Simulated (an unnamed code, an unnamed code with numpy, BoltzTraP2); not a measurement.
# GaAs: electron mobility, acoustic against temperature, fitted and tested on a withheld row

System: GaAs, 2 Ga and 2 As in the cell, space group P6_3mc. Cell as run: a = 3.948, b = 3.948, c = 6.512 Å, angles 90.0, 90.0, 120.0°, 4 atoms. From the study “GaAs: polar coupling, polarons and model mobilities”.

Method: DFT LDA, scalar-relativistic, plane waves, PAW (unnamed code). Settings shared by all rows: cutoff 420 eV. The relaxation-time mobilities include in-scattering, computed again from the inputs after a first pass without it. The continuum model cannot tell whether a carrier traps itself on a few atoms, as holes do in many halides and oxides. Two models stand side by side: the polaron model dresses the carrier and counts polar modes alone, while the relaxation-time model keeps the bare mass and adds acoustic and impurity scattering, so their mobilities need not agree. Hellwarth's formula also reads low where kT is well under the phonon energy, by about 3kT/2ħω. These are closed-form models on parabolic, isotropic bands, good for trends.

Models at n = N_ionised = 1e16 cm^-3; no intervalley or optical deformation scattering.

Computed values, one withheld:

```csv
temperature (K),"electron mobility, acoustic (cm²/Vs)"
100,2610000
150,1450000
200,952000
300,?
400,340000
500,244000
700,148000
```

**Question.** Choose a law, fit it, and give the withheld electron mobility, acoustic (temperature = 300 K).

**Law.** Phonon-limited mobilities often follow a power of the temperature over a limited range, a straight line of ln μ against ln T. Only rows from 200 K up are used. In symbols, ln μ = c0 + c1 ln T, with electron mobility, acoustic in cm²/Vs.

**Fit.** Least squares on 4 rows: the means are 6.01388 for ln T and 12.7032 for ln μ; the sums about the means are Sxx = 0.841449 and Sxy = -1.25017. So c1 = Sxy/Sxx = -1.4857 and c0 = 12.7032 − c1 × 6.01388 = 21.638.

```csv
temperature (K),ln T,ln μ,computed,fit,computed − fit
200,5.2983,13.7663,952000,951995.6,4.4
400,5.9915,12.7367,340000,339907.4,92.6
500,6.2146,12.4049,244000,244011.0,-11.0
700,6.5511,11.9050,148000,148009.4,-9.4
```

The exponent is c1 = -1.49, so μ goes as T^-1.5 over this range. This recovers the T^(−3/2) law that the deformation-potential formula has built in.

**Prediction.** At temperature = 300 K, ln T = 5.7038, the fit gives ln μ = 13.1639, so the law predicts 521187.1 cm²/Vs. The computed value is 522000 cm²/Vs, 812.9 above the prediction (0.2 % of it). The row lies between fitted rows, so this is an interpolation.

Wall times in the study that this comes from, which may hold more runs than are used here (LDA, GaAs, 4 atoms), all on 2 threads of Intel Xeon Platinum 8259CL at 2.50GHz (Skylake/Cascade Lake), shared host:

| program | run | k-mesh | cutoff | dense mesh | runs | wall time |
| --- | --- | --- | --- | --- | --- | --- |
| unnamed code | SCF | 6×6×4 | 420 eV | – | 1 | 2.2 s |
| unnamed code | cell relaxation | 12×12×6 | 420 eV | – | 2 | 32 s each |
| unnamed code | SCF | 12×12×6 | 420 eV | – | 1 | 13 s |
| unnamed code | SCF, dense-mesh levels and bands, from a saved state | 12×12×6 | 420 eV | 18×18×10 | 1 | 26 s |
| unnamed code | SCF and states at listed k-points, from a saved state | 12×12×6 | 420 eV | – | 3 | 8.5 to 25 s each |
| BoltzTraP2 | BoltzTraP2 interpolation and integration | – | – | 18×18×10 | 1 | 6.9 s |
| unnamed code | relaxation of atoms and states at listed k-points | 9×9×4 | 420 eV | – | 6 | 9.2 to 26 s each |
| unnamed code | DFPT phonons | 12×12×6 | 420 eV | – | 1 | 6.8 min |

[Launcher and loader lines and one remark on files are left out of these logs.]

[Logs are printed without paths, hosts, clocks, repeated set-up lines and the standing remarks that a program may print on its own settings, such as how far it seeks lower states.]

[Hosts, paths, dates, database ids (printed as entryN), source tags and the programs' standing remarks are cut or masked in the printed files.]
